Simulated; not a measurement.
# LiTaF6 (R-3): V_Li, q = 0

One charge state (0) of a vacancy in LiTaF6 (R-3), run in a cell of 64 host atoms with 1 Li taken out.

Program: an electronic-structure code. Level of theory: plane-wave PAW DFT, PBEsol; relaxation and single points of a defect supercell. Results are calculated unless marked as measured.

## 1. Starting point

The cell holds 63 atoms: 7 Li, 8 Ta and 48 F. Cell: a = 11.134 Å, b = 11.134 Å, c = 11.134 Å, α = 60.0°, β = 60.0°, γ = 60.0°. It derives from LiTaF6 (space group R-3). Nearest the centre at fractional (0.250, 0.750, 0.750): F28 at 2.03 Å, F30 at 2.03 Å, F29 at 2.03 Å, F26 at 2.03 Å, F31 at 2.03 Å, F27 at 2.03 Å, Ta2 at 3.94 Å, Ta49 at 3.94 Å.

The host's dielectric constants go in as inputs: 2.05 for the electrons alone, 6.02 with the ions, from a response run on this crystal (DFPT, PBEsol) at that run's own cell.

The cell's shortest repeat is 11.1 Å.

Spin is on, and the cell's moment is fixed at 1 μB.

## 2. Relaxing the atoms, PBEsol

Each atom starts 0.05 Å or so off its site in a random direction: a symmetric start keeps its symmetry, and would miss off-centre moves and Jahn–Teller distortions. Forces are taken at one point at (¼, ¼, ¼). The electron count is odd, so at least one spin is unpaired; this run locks the moment at 1 μB.

The input, q0_M1.relax/input.yaml:

```yaml
crystal:
  lattice:
    - [5.56337654, 3.21201698, 9.09339948]
    - [-5.56337654, 3.21201698, 9.09339948]
    - [0.0, -6.42403385, 9.09339952]
  atoms:
    - { symbol: Li, position: [0.25, 0.25, 0.25] }
    - { symbol: Ta, position: [0.0, 0.0, 0.0] }
    - { symbol: F, position: [0.37582076, 0.12111146, 0.38199118] }
    - { symbol: F, position: [0.12111146, 0.38199118, 0.37582076] }
    - { symbol: F, position: [0.38199118, 0.37582076, 0.12111146] }
    - { symbol: F, position: [0.12417924, 0.37888854, 0.11800882] }
    - { symbol: F, position: [0.37888854, 0.11800882, 0.12417924] }
    - { symbol: F, position: [0.11800882, 0.12417924, 0.37888854] }
    - { symbol: Li, position: [0.25, 0.25, 0.75] }
    - { symbol: Ta, position: [0.0, 0.0, 0.5] }
    - { symbol: F, position: [0.37582076, 0.12111146, 0.88199118] }
    - { symbol: F, position: [0.12111146, 0.38199118, 0.87582076] }
    - { symbol: F, position: [0.38199118, 0.37582076, 0.62111146] }
    - { symbol: F, position: [0.12417924, 0.37888854, 0.61800882] }
    - { symbol: F, position: [0.37888854, 0.11800882, 0.62417924] }
    - { symbol: F, position: [0.11800882, 0.12417924, 0.87888854] }
    - { symbol: Li, position: [0.25, 0.75, 0.25] }
    - { symbol: Ta, position: [0.0, 0.5, 0.0] }
    - { symbol: F, position: [0.37582076, 0.62111146, 0.38199118] }
    - { symbol: F, position: [0.12111146, 0.88199118, 0.37582076] }
    - { symbol: F, position: [0.38199118, 0.87582076, 0.12111146] }
    - { symbol: F, position: [0.12417924, 0.87888854, 0.11800882] }
    - { symbol: F, position: [0.37888854, 0.61800882, 0.12417924] }
    - { symbol: F, position: [0.11800882, 0.62417924, 0.37888854] }
    - { symbol: Ta, position: [0.0, 0.5, 0.5] }
    - { symbol: F, position: [0.37582076, 0.62111146, 0.88199118] }
    - { symbol: F, position: [0.12111146, 0.88199118, 0.87582076] }
    - { symbol: F, position: [0.38199118, 0.87582076, 0.62111146] }
    - { symbol: F, position: [0.12417924, 0.87888854, 0.61800882] }
    - { symbol: F, position: [0.37888854, 0.61800882, 0.62417924] }
    - { symbol: F, position: [0.11800882, 0.62417924, 0.87888854] }
    - { symbol: Li, position: [0.75, 0.25, 0.25] }
    - { symbol: Ta, position: [0.5, 0.0, 0.0] }
    - { symbol: F, position: [0.87582076, 0.12111146, 0.38199118] }
    - { symbol: F, position: [0.62111146, 0.38199118, 0.37582076] }
    - { symbol: F, position: [0.88199118, 0.37582076, 0.12111146] }
    - { symbol: F, position: [0.62417924, 0.37888854, 0.11800882] }
    - { symbol: F, position: [0.87888854, 0.11800882, 0.12417924] }
    - { symbol: F, position: [0.61800882, 0.12417924, 0.37888854] }
    - { symbol: Li, position: [0.75, 0.25, 0.75] }
    - { symbol: Ta, position: [0.5, 0.0, 0.5] }
    - { symbol: F, position: [0.87582076, 0.12111146, 0.88199118] }
    - { symbol: F, position: [0.62111146, 0.38199118, 0.87582076] }
    - { symbol: F, position: [0.88199118, 0.37582076, 0.62111146] }
    - { symbol: F, position: [0.62417924, 0.37888854, 0.61800882] }
    - { symbol: F, position: [0.87888854, 0.11800882, 0.62417924] }
    - { symbol: F, position: [0.61800882, 0.12417924, 0.87888854] }
    - { symbol: Li, position: [0.75, 0.75, 0.25] }
    - { symbol: Ta, position: [0.5, 0.5, 0.0] }
    - { symbol: F, position: [0.87582076, 0.62111146, 0.38199118] }
    - { symbol: F, position: [0.62111146, 0.88199118, 0.37582076] }
    - { symbol: F, position: [0.88199118, 0.87582076, 0.12111146] }
    - { symbol: F, position: [0.62417924, 0.87888854, 0.11800882] }
    - { symbol: F, position: [0.87888854, 0.61800882, 0.12417924] }
    - { symbol: F, position: [0.61800882, 0.62417924, 0.37888854] }
    - { symbol: Li, position: [0.75, 0.75, 0.75] }
    - { symbol: Ta, position: [0.5, 0.5, 0.5] }
    - { symbol: F, position: [0.87582076, 0.62111146, 0.88199118] }
    - { symbol: F, position: [0.62111146, 0.88199118, 0.87582076] }
    - { symbol: F, position: [0.88199118, 0.87582076, 0.62111146] }
    - { symbol: F, position: [0.62417924, 0.87888854, 0.61800882] }
    - { symbol: F, position: [0.87888854, 0.61800882, 0.62417924] }
    - { symbol: F, position: [0.61800882, 0.62417924, 0.87888854] }
  host:
    repeats: [2, 2, 2]
    atoms:
      - { symbol: Li, position: [0.5, 0.5, 0.5] }
      - { symbol: Ta, position: [0.0, 0.0, 0.0] }
      # ... 6 more atoms of the perfect host
basis:
  ecutwfc: 420
  xc_grid: 2
hamiltonian:
  xc: pbesol
kpoints:
  mp_grid: { grid: [1, 1, 1], shift: [0.25, 0.25, 0.25] }
magnetization:
  spin_polarized: true
  initial_magnetization: 1
  spin_locking: { lock_magnetization: hard }
scf:
  occupations: { method: fixed }
  max_iter: 60
output:
  forces: true
  charged_corrections:
    epsilon: 2.05
    static_epsilon: 6.02
    defect_position: [0.25, 0.75, 0.75]
relax:
  f_tol: 0.02
  max_steps: 80
  random_displacement: { amplitude: 0.05, seed: 9352 }
checkpoint:
  write: "../q0_M1.relax.run"
  compress: false
  write_wavefunctions: true
  write_every: 100000
```

On the command line:

```sh
$ dft run input.yaml --threads 4 --pin off --max-ram 7536MiB --backend cpu --events-out ev --progress --plain --runs-dir out
```

Numbers of over 12 decimals in the logs are rounded to 6 here.

The log of the run:

```text
[... repeated set-up lines and file paths are left out, and long positions are rounded to six places ...]
Engine: dft, aarch64-unknown-linux-gnu
Pseudopotentials: kind: paw
Pseudopotential: Li, paw, valence charge 3, recommended cutoff 420 eV (normal), Li.paw
Pseudopotential: Ta, paw, valence charge 13, recommended cutoff 420 eV (normal), Ta.paw
Pseudopotential: F, paw, valence charge 7, recommended cutoff 420 eV (normal), F.paw
Functional definition: PBEsol
  exchange = pbesol_x
  correlation = pbesol_c
Crystal: 63 atoms, lattice volume = 974.976 Å³
Basis set: ecut = 420 eV, 19063 PW (Γ), exchange–correlation on 150×150×150 points (8 copies of the dense FFT grid, shifted against one another)
Bands: 294, of which v1, the nominal top of the filled ones, is band 231 counted from 1 (230 counted from 0)
Symmetry: 1 space group operations
k-points: 1
Non-local potential: Li, projectors of the file, l = 0: 3, l = 1: 2, l = 2: 1
Non-local potential: Ta, projectors of the file, l = 0: 3, l = 1: 2, l = 2: 2, l = 3: 1
Non-local potential: F, projectors of the file, l = 0: 2, l = 1: 2, l = 2: 1
PAW form: soft (Blöchl's): semilocal exchange-correlation on the pseudo side does not see the compensation charge
PAW frozen core: Ta, regenerated for the run's functional, and the local potential with it (the file was generated under x = pbe(κ = 0.804, μ = 0.219515), c = pbe(β = 0.066725))
PAW frozen core: F, regenerated for the run's functional, and the local potential with it (the file was generated under x = pbe(κ = 0.804, μ = 0.219515), c = pbe(β = 0.066725))
PAW one-centre angular grid: Li, 110 points (default); XC on 64 Gauss nodes
PAW one-centre angular grid: Ta, 590 points (default); XC on 64 Gauss nodes
PAW one-centre angular grid: F, 110 points (default); XC on 64 Gauss nodes
Initial density: superposition of atomic densities (chi_scale 0.1, normalization cell, long waves kept (reshape's long-wave potential 0.24 eV rms))
Starting moments: Σ|m| = 1 μB on 63 of 63 sites
Initial wavefunctions: pseudopotential atomic-orbital guess
Functional: x = pbesol(κ = 0.804, μ = 0.123457), c = pbesol(β = 0.046)
SCF iter   1: F=—  HF=-118376.313188 eV  |F-HF|=—  |Δ(HF+E_count)|=         —  Δρ=4.42e-2 (↑3.66e-2 ↓4.42e-2)  dr2=8.65e1  dr2_m=9.46e-1  M=1.000 μB ∫|m|=1.098 μB  β_m=0.30  ethr=3.10e-3  ⟨swp⟩=5.0  Hψ=1752  notcnv=0  defer=114
preconditioner: auto → Resta (q_TF=auto, 2.408 Å⁻¹)  ε∞=3.6  [insulator: Δε(μ)=0.018 eV  Ē_g=14.419 eV  n_scr=258 (ndim 8)  ℏωp=23.3 eV  f_vac=0.210  ε∞_Penn≈3.6]
spin=Collinear: Resta preconditioning applied to the charge; magnetization (m = ρ↑ − ρ↓) channel mixes plain (no charge-response kernel on spin).
SCF iter   2: F=—  HF=-118362.817023 eV  |F-HF|=—  |Δ(HF+E_count)|=    1.35e1  Δρ=2.41e-2 (↑1.80e-2 ↓2.41e-2)  dr2=1.61e1  dr2_m=5.28e-1  M=1.000 μB ∫|m|=1.112 μB  β_m=0.34  ethr=3.10e-3  ⟨swp⟩=3.0  Hψ=1068  notcnv=0  defer=111
SCF iter   3: F=—  HF=-118360.541246 eV  |F-HF|=—  |Δ(HF+E_count)|=    2.28e0  Δρ=2.03e-2 (↑1.13e-2 ↓2.03e-2)  dr2=8.25e0  dr2_m=5.37e-1  M=1.000 μB ∫|m|=1.135 μB  β_m=0.38  ethr=3.10e-3  ⟨swp⟩=2.0  Hψ=922  notcnv=0  defer=113
SCF iter   4: F=—  HF=-118359.460616 eV  |F-HF|=—  |Δ(HF+E_count)|=    1.08e0  Δρ=2.05e-2 (↑6.61e-3 ↓2.05e-2)  dr2=5.68e0  dr2_m=7.54e-1  M=1.000 μB ∫|m|=1.164 μB  β_m=0.39  ethr=1.79e-3  ⟨swp⟩=2.0  Hψ=783  notcnv=0  defer=118
SCF iter   5: F=—  HF=-118359.451252 eV  |F-HF|=—  |Δ(HF+E_count)|=   9.36e-3  Δρ=2.41e-2 (↑5.27e-3 ↓2.41e-2)  dr2=6.92e0  dr2_m=1.04e0  M=1.000 μB ∫|m|=1.180 μB  β_m=0.32  ethr=1.23e-3  ⟨swp⟩=2.0  Hψ=912  notcnv=0  defer=117
SCF iter   6: F=—  HF=-118359.139053 eV  |F-HF|=—  |Δ(HF+E_count)|=   3.12e-1  Δρ=1.66e-2 (↑3.00e-3 ↓1.66e-2)  dr2=2.87e0  dr2_m=5.38e-1  M=1.000 μB ∫|m|=1.175 μB  β_m=0.31  ethr=1.23e-3  ⟨swp⟩=2.0  Hψ=795  notcnv=0  defer=115
SCF iter   7: F=—  HF=-118359.055210 eV  |F-HF|=—  |Δ(HF+E_count)|=   8.38e-2  Δρ=1.23e-2 (↑2.36e-3 ↓1.23e-2)  dr2=1.88e0  dr2_m=3.00e-1  M=1.000 μB ∫|m|=1.165 μB  β_m=0.27  ethr=6.23e-4  ⟨swp⟩=1.5  Hψ=617  notcnv=0  defer=118
SCF iter   8: F=—  HF=-118358.989687 eV  |F-HF|=—  |Δ(HF+E_count)|=   6.55e-2  Δρ=7.57e-3 (↑1.99e-3 ↓7.57e-3)  dr2=6.37e-1  dr2_m=1.19e-1  M=1.000 μB ∫|m|=1.148 μB  β_m=0.33  ethr=4.07e-4  ⟨swp⟩=2.0  Hψ=495  notcnv=0  defer=114
SCF iter   9: F=—  HF=-118359.011070 eV  |F-HF|=—  |Δ(HF+E_count)|=   2.14e-2  Δρ=1.04e-2 (↑1.69e-3 ↓1.04e-2)  dr2=8.48e-1  dr2_m=2.22e-1  M=1.000 μB ∫|m|=1.172 μB  β_m=0.33  ethr=1.38e-4  ⟨swp⟩=1.5  Hψ=479  notcnv=0  defer=120
SCF iter  10: F=—  HF=-118358.997898 eV  |F-HF|=—  |Δ(HF+E_count)|=   1.32e-2  Δρ=5.63e-3 (↑1.06e-3 ↓5.63e-3)  dr2=3.15e-1  dr2_m=6.52e-2  M=1.000 μB ∫|m|=1.144 μB  β_m=0.35  ethr=1.38e-4  ⟨swp⟩=2.0  Hψ=481  notcnv=0  defer=116
SCF iter  11: F=—  HF=-118359.010263 eV  |F-HF|=—  |Δ(HF+E_count)|=   1.24e-2  Δρ=7.46e-3 (↑7.45e-4 ↓7.46e-3)  dr2=4.38e-1  dr2_m=1.23e-1  M=1.000 μB ∫|m|=1.155 μB  β_m=0.35  ethr=6.84e-5  ⟨swp⟩=2.0  Hψ=561  notcnv=0  defer=117
SCF iter  12: F=—  HF=-118359.029332 eV  |F-HF|=—  |Δ(HF+E_count)|=   1.91e-2  Δρ=6.27e-3 (↑5.50e-4 ↓6.27e-3)  dr2=3.55e-1  dr2_m=8.52e-2  M=1.000 μB ∫|m|=1.162 μB  β_m=0.29  ethr=6.84e-5  ⟨swp⟩=1.5  Hψ=478  notcnv=0  defer=118
SCF iter  13: F=—  HF=-118359.032714 eV  |F-HF|=—  |Δ(HF+E_count)|=   3.38e-3  Δρ=6.01e-3 (↑4.15e-4 ↓6.01e-3)  dr2=3.01e-1  dr2_m=8.06e-2  M=1.000 μB ∫|m|=1.152 μB  β_m=0.21  ethr=6.84e-5  ⟨swp⟩=1.5  Hψ=555  notcnv=0  defer=117
SCF iter  14: F=—  HF=-118359.033647 eV  |F-HF|=—  |Δ(HF+E_count)|=   9.33e-4  Δρ=4.57e-3 (↑3.56e-4 ↓4.57e-3)  dr2=1.67e-1  dr2_m=4.69e-2  M=1.000 μB ∫|m|=1.144 μB  β_m=0.31  ethr=6.52e-5  ⟨swp⟩=1.0  Hψ=478  notcnv=0  defer=115
SCF iter  15: F=—  HF=-118359.038826 eV  |F-HF|=—  |Δ(HF+E_count)|=   5.18e-3  Δρ=2.64e-3 (↑3.18e-4 ↓2.64e-3)  dr2=4.34e-2  dr2_m=1.46e-2  M=1.000 μB ∫|m|=1.140 μB  β_m=0.27  ethr=3.63e-5  ⟨swp⟩=1.5  Hψ=479  notcnv=0  defer=113
SCF iter  16: F=—  HF=-118359.042582 eV  |F-HF|=—  |Δ(HF+E_count)|=   3.76e-3  Δρ=3.99e-3 (↑1.87e-4 ↓3.99e-3)  dr2=1.31e-1  dr2_m=3.57e-2  M=1.000 μB ∫|m|=1.144 μB  β_m=0.14  ethr=9.41e-6  ⟨swp⟩=2.0  Hψ=486  notcnv=0  defer=115  recentre
SCF iter  17: F=—  HF=-118359.039936 eV  |F-HF|=—  |Δ(HF+E_count)|=   2.65e-3  Δρ=2.84e-3 (↑1.94e-4 ↓2.84e-3)  dr2=6.11e-2  dr2_m=1.79e-2  M=1.000 μB ∫|m|=1.143 μB  β_m=0.20  ethr=9.41e-6  ⟨swp⟩=1.5  Hψ=479  notcnv=0  defer=114
SCF iter  18: F=—  HF=-118359.043605 eV  |F-HF|=—  |Δ(HF+E_count)|=   3.67e-3  Δρ=1.49e-3 (↑1.30e-4 ↓1.49e-3)  dr2=9.91e-3  dr2_m=5.11e-3  M=1.000 μB ∫|m|=1.142 μB  β_m=0.27  ethr=9.41e-6  ⟨swp⟩=1.0  Hψ=478  notcnv=0  defer=113
[...]
SCF iter   7: F=—  HF=-118360.085541 eV  |F-HF|=—  |Δ(HF+E_count)|=   1.12e-6  Δρ=8.52e-4 (↑7.47e-5 ↓8.52e-4)  dr2=6.58e-3  dr2_m=1.59e-3  M=1.000 μB ∫|m|=1.156 μB  β_m=0.17  ethr=8.63e-7  ⟨swp⟩=1.0  Hψ=490  notcnv=0  defer=98
SCF iter   8: F=—  HF=-118360.085540 eV  |F-HF|=—  |Δ(HF+E_count)|=   1.41e-6  Δρ=6.33e-4 (↑4.69e-5 ↓6.33e-4)  dr2=3.56e-3  dr2_m=8.83e-4  M=1.000 μB ∫|m|=1.155 μB  β_m=0.27  ethr=8.63e-7  ⟨swp⟩=1.0  Hψ=490  notcnv=0  defer=98
SCF iter   9: F=—  HF=-118360.085527 eV  |F-HF|=—  |Δ(HF+E_count)|=   1.28e-5  Δρ=3.90e-4 (↑1.88e-5 ↓3.90e-4)  dr2=1.29e-3  dr2_m=3.37e-4  M=1.000 μB ∫|m|=1.155 μB  β_m=0.39  ethr=7.71e-7  ⟨swp⟩=1.0  Hψ=490  notcnv=0  defer=98
SCF iter  10: F=—  HF=-118360.085536 eV  |F-HF|=—  |Δ(HF+E_count)|=   9.03e-6  Δρ=2.10e-4 (↑9.50e-6 ↓2.10e-4)  dr2=3.25e-4  dr2_m=9.78e-5  M=1.000 μB ∫|m|=1.155 μB  β_m=0.29  ethr=2.79e-7  ⟨swp⟩=1.0  Hψ=490  notcnv=0  defer=98
SCF iter  11: F=—  HF=-118360.085534 eV  |F-HF|=—  |Δ(HF+E_count)|=   2.14e-6  Δρ=2.25e-4 (↑8.67e-6 ↓2.25e-4)  dr2=4.20e-4  dr2_m=1.13e-4  M=1.000 μB ∫|m|=1.155 μB  β_m=0.24  ethr=7.06e-8  ⟨swp⟩=1.0  Hψ=490  notcnv=0  defer=98
SCF iter  12: F=—  HF=-118360.085517 eV  |F-HF|=—  |Δ(HF+E_count)|=   1.72e-5  Δρ=7.06e-5 (↑1.11e-5 ↓7.06e-5)  dr2=2.43e-5  dr2_m=1.24e-5  M=1.000 μB ∫|m|=1.155 μB  β_m=0.42  ethr=7.06e-8  ⟨swp⟩=1.0  Hψ=490  notcnv=0  defer=98
SCF iter  13: F=—  HF=-118360.086836 eV  |F-HF|=—  |Δ(HF+E_count)|=   1.32e-3  Δρ=1.63e-4 (↑1.38e-5 ↓1.63e-4)  dr2=2.62e-4  dr2_m=5.79e-5  M=1.000 μB ∫|m|=1.155 μB  β_m=0.42  ethr=5.28e-9  ⟨swp⟩=2.0  Hψ=735  notcnv=0  defer=98
SCF iter  14: F=—  HF=-118360.086834 eV  |F-HF|=—  |Δ(HF+E_count)|=   1.66e-6  Δρ=1.44e-4 (↑7.46e-6 ↓1.44e-4)  dr2=1.93e-4  dr2_m=4.59e-5  M=1.000 μB ∫|m|=1.155 μB  β_m=0.31  ethr=5.28e-9  ⟨swp⟩=2.0  Hψ=772  notcnv=0  defer=98
SCF iter  15: F=—  HF=-118360.086833 eV  |F-HF|=—  |Δ(HF+E_count)|=   1.49e-6  Δρ=8.53e-5 (↑3.21e-6 ↓8.53e-5)  dr2=6.70e-5  dr2_m=1.61e-5  M=1.000 μB ∫|m|=1.155 μB  β_m=0.18  ethr=5.28e-9  ⟨swp⟩=1.0  Hψ=490  notcnv=0  defer=98
SCF iter  16: F=—  HF=-118360.086832 eV  |F-HF|=—  |Δ(HF+E_count)|=   5.18e-7  Δρ=1.92e-5 (↑2.03e-6 ↓1.92e-5)  dr2=3.48e-6  dr2_m=8.21e-7  M=1.000 μB ∫|m|=1.155 μB  β_m=0.18  ethr=5.28e-9  ⟨swp⟩=1.0  Hψ=490  notcnv=0  defer=98
SCF iter  17: F=—  HF=-118360.086832 eV  |F-HF|=—  |Δ(HF+E_count)|=   9.62e-9  Δρ=3.41e-6 (↑1.66e-6 ↓3.41e-6)  dr2=1.33e-7  dr2_m=2.63e-8  M=1.000 μB ∫|m|=1.155 μB  β_m=0.44  ethr=7.55e-10  ⟨swp⟩=1.0  Hψ=490  notcnv=0  defer=98
SCF iter  18: F=—  HF=-118360.086832 eV  |F-HF|=—  |Δ(HF+E_count)|=   1.47e-8  Δρ=4.61e-6 (↑6.07e-7 ↓4.61e-6)  dr2=2.06e-7  dr2_m=4.53e-8  M=1.000 μB ∫|m|=1.155 μB  β_m=0.44  ethr=2.17e-11  ⟨swp⟩=3.0  Hψ=1431  notcnv=0
SCF iter  19: F=—  HF=-118360.086832 eV  |F-HF|=—  |Δ(HF+E_count)|=  7.57e-10  Δρ=3.85e-6 (↑3.46e-7 ↓3.85e-6)  dr2=1.40e-7  dr2_m=3.27e-8  M=1.000 μB ∫|m|=1.155 μB  β_m=0.37  ethr=2.89e-11  ⟨swp⟩=1.0  Hψ=490  notcnv=0  defer=98
iter 20 did not close the SCF: its close was put off for a magnetic moment that had not settled (scf_convergence_deferred on its scf_iter line)
SCF iter  20: F=-118360.086832 eV  HF=-118360.086832 eV  |F-HF|=7.13e-8  |Δ(HF+E_count)|=  7.28e-10  Δρ=3.00e-6 (↑1.97e-7 ↓3.00e-6)  dr2=8.55e-8  dr2_m=1.98e-8  M=1.000 μB ∫|m|=1.155 μB  β_m=0.25  ethr=2.17e-11  ⟨swp⟩=2.0  Hψ=1011  notcnv=0
SCF iter  21: F=-118360.086832 eV  HF=-118360.086832 eV  |F-HF|=5.24e-10  |Δ(HF+E_count)|=  3.06e-10  Δρ=3.16e-7 (↑7.73e-8 ↓3.16e-7)  dr2=1.00e-9  dr2_m=2.40e-10  M=1.000 μB ∫|m|=1.155 μB  ethr=1.85e-11  ⟨swp⟩=1.0  Hψ=1086  notcnv=0
SCF 5 converged in 21 iterations: F = -118360.086832 eV  dr2 = 1.00e-9
relax step   5: F+E_penalty+E_count = -118360.08683202 eV  Δ(F+E_penalty+E_count) = -6.196e-4 eV  max|allowed force component| = 7.235e-3 eV/Å  Δτ_max = 0.0102 Å  (21 SCF iters, accepted)
NSCF: frozen V_eff on 1 k-points
the band table was solved once a step of the walk had ended and its energy, with any forces and stress, was formed, with the checks that follow a solve (2436 applications of the Hamiltonian). They found nothing against the state; [...]
SCF converged after 21 iterations
Stability checked in part: among states of this total moment the steps that led to this state did not find it unstable. No probe was made; neither looks for a lower state of another moment (fixed_total_moment; see scf.lower_state_search)
Magnetization: 1.0000 μB (231.0000 up, 230.0000 down)
Absolute magnetization: 1.1561 μB (∫|ρ↑−ρ↓|, with the PAW one-centre terms)
Spin contamination: 0.0005 ħ² per cell (⟨S²⟩ above its minimum at these occupations)
Per-site moments (μB) at R_I (Å): [(-0.000115929, 0.834882), (-0.00307315, 0.770187), (0.019929, 0.788322), [... 60 left out ...]
Free energy (F): -118360.086832 eV
Harris-Foulkes:  -118360.086832 eV  (|F-HF|=5.24e-10)
Internal energy: -118360.086832 eV  (E = F + TS)
E sigma→0 (E₀):  -118360.086832 eV
Fermi energy:    -1.049341 (↑ -1.118565, ↓ -1.049341) eV
--- Per-component energies (eV) ---
  E_band       = -6035.372024
  E_kinetic    = 12901.147449
  E_local      = -47680.058256  (includes V_loc(G=0)·N_el)
  E_nonlocal   = 3444.189406
  E_hartree    = 18001.518219
  E_xc         = -5548.551902
  E_vxc        = -6544.727029  (∫ρ·V_xc dr)
  E_paw        = -75611.189357  (= ΣΔE_a)
  E_vpaw       = -4159.059270  (= ΣTr[D̂ρ^β])
  E_aug_tail   = 0.099131  (compensation charges beyond the density's cutoff)
  E_ewald      = -23870.987940
  E_core_change = 3.746418  (= ΣΔE_core)
  E_smearing   = -0.000000  (= −TS)
  E_closure    = -0.000000  (closes the sum)
  Σ components = -118360.086832   (vs F -118360.086832, Δ=0.00e0)
--- Forces (eV/Å), atoms counted from 1 ---
  atom   1  Li     0.00021162     0.00056132     0.00017203
  atom   2  Ta    -0.00074784     0.00202444    -0.00583576
  [... 7 atoms left out ...]
  atom  10  Ta     0.00195374    -0.00029772     0.00723514
  [... 15 atoms left out ...]
  atom  26  F      0.00064190     0.00003037     0.00094708
  atom  27  F     -0.00214743    -0.00107106     0.00236942
  atom  28  F      0.00050117     0.00079462     0.00031650
  atom  29  F     -0.00084049     0.00064823    -0.00069493
  atom  30  F     -0.00025979     0.00015999    -0.00136949
  atom  31  F     -0.00011596     0.00033470    -0.00093482
  [... 9 atoms left out ...]
  atom  41  Ta    -0.00076657    -0.00163491    -0.00392920
  [... 7 atoms left out ...]
  atom  49  Ta     0.00099363     0.00051406    -0.00460035
  [... 14 atoms left out ...]
  max |Σ_I F_I| component: 7.88e-6 eV/Å
--- Band table (eV) ---
  k-point 0 ↑: bands = ["-67.2315", "-67.2304", "-67.1649", "-67.1648", [... 286 left out ...] "12.3968", "12.4846", "12.4850", "12.7012"]
  k-point 0 ↓: bands = ["-67.2315", "-67.2304", "-67.1683", "-67.1682", [... 286 left out ...] "12.4082", "12.4951", "12.4955", "12.7086"]
--- Relaxed structure (5 steps of the walk, 5 accepted, 0 SCFs on fresh bases) ---
  F+E_penalty+E_count = -118360.08683202 eV   max|allowed force component| = 7.235e-3 eV/Å
  atoms:
    - { symbol: Li, position: [0.250025, 0.250328, 0.249750] }
    - { symbol: Ta, position: [0.000659, -4.4560481631977946e-6, -0.000816] }
    [... 7 atoms left out ...]
    - { symbol: Ta, position: [0.000443, 3.7963509493227354e-5, 0.499817] }
    [... 15 atoms left out ...]
    - { symbol: F, position: [0.379047, 0.618366, 0.882897] }
    - { symbol: F, position: [0.120983, 0.884079, 0.877903] }
    - { symbol: F, position: [0.385117, 0.877893, 0.617869] }
    - { symbol: F, position: [0.121149, 0.882057, 0.616335] }
    - { symbol: F, position: [0.379620, 0.616152, 0.621352] }
    - { symbol: F, position: [0.115266, 0.622763, 0.881504] }
    [... 9 atoms left out ...]
    - { symbol: Ta, position: [0.500145, 3.905452904923168e-5, 0.499772] }
    [... 7 atoms left out ...]
    - { symbol: Ta, position: [0.499707, 0.500603, -0.000554] }
    [... 14 atoms left out ...]
```

The job ended after 5.2 min (4 threads of Arm Neoverse V1, shared host; peak memory 3.2 GiB; 21 min of CPU time).

(Continued in part 2 of 2.)

[Logs are printed without paths, hosts, clocks, repeated set-up lines and the standing remarks that a program may print on its own settings, such as how far it seeks lower states.]

[Hosts, paths, dates, database ids (printed as entryN), source tags and the programs' standing remarks are cut or masked in the printed files.]

[A defect's name tells the site on which it was built; relaxed atoms can leave that site.]

[For some hosts the program warned that the k-mesh of the response run may be too coarse for force constants and the static dielectric constant; such warnings are not shown here.]
